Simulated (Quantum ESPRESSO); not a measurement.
The system is LiH, space group Fm-3m.

```cif
data_structure
_symmetry_space_group_name_H-M 'P 1'
_symmetry_Int_Tables_number 1
_cell_length_a 2.8333
_cell_length_b 2.8333
_cell_length_c 2.8333
_cell_angle_alpha 60.000
_cell_angle_beta 60.000
_cell_angle_gamma 60.000
_cell_volume 16.08
loop_
_atom_site_label
_atom_site_type_symbol
_atom_site_fract_x
_atom_site_fract_y
_atom_site_fract_z
_atom_site_occupancy
Li1 Li 0.00000 0.00000 0.00000 1
H2 H 0.50000 0.50000 0.50000 1
```

Level of theory: DFT PBE, scalar-relativistic, plane waves, PseudoDojo norm-conserving pseudopotentials, in Quantum ESPRESSO 7.5. Settings: cutoff 74 Ry, 8×8×8 k-mesh, fixed occupations, response threshold 1.00e-18, field response on, q point (0, 0, 0).

The database entry behind the starting cell differs from later determinations by our own check (the deuteride, about 0.2 % short), so it need not match the best structure at ambient conditions.

Question: What does the calculation give for the Born charge (rows field, columns displacement), before the sum rule?

Neutrality makes the Born charges add up to zero. The most electronegative element, H, alone carries negative charge. Mean Born charge (rows field, columns displacement), before the sum rule: Li1 1.02, H2 -1.03 e.

Born charge (rows field, columns displacement), before the sum rule (e), principal values of the symmetric part by kind of site:

```csv
atom,atoms with these values,low,middle,high,mean
Li1,1,1.02,1.02,1.02,1.02
H2,1,-1.03,-1.03,-1.03,-1.03
```

In full for H2:

```
-1.03  0.00  0.00
 0.00 -1.03  0.00
 0.00  0.00 -1.03
```

Measured cost of this study's runs, whether or not they are used above (PBE, LiH, 2 atoms, k-mesh 8×8×8, cutoff 74 Ry), all on 4 MPI ranks of Intel Xeon at 2.70GHz, shared host:

| program | run | wall time |
| --- | --- | --- |
| Quantum ESPRESSO's pw.x | SCF | 2.2 s |
| Quantum ESPRESSO's ph.x | phonons by linear response | 13 s |

Each time is that of one step. Some steps read the files of earlier runs, which need not all be listed here.

[Host names and launcher messages were left out of these logs when they were recorded.]

[Logs are printed without paths, hosts, clocks, repeated set-up lines and the standing remarks that a program may print on its own settings, such as how far it seeks lower states.]

[Hosts, paths, dates, database ids (printed as entryN), source tags and the programs' standing remarks are cut or masked in the printed files.]
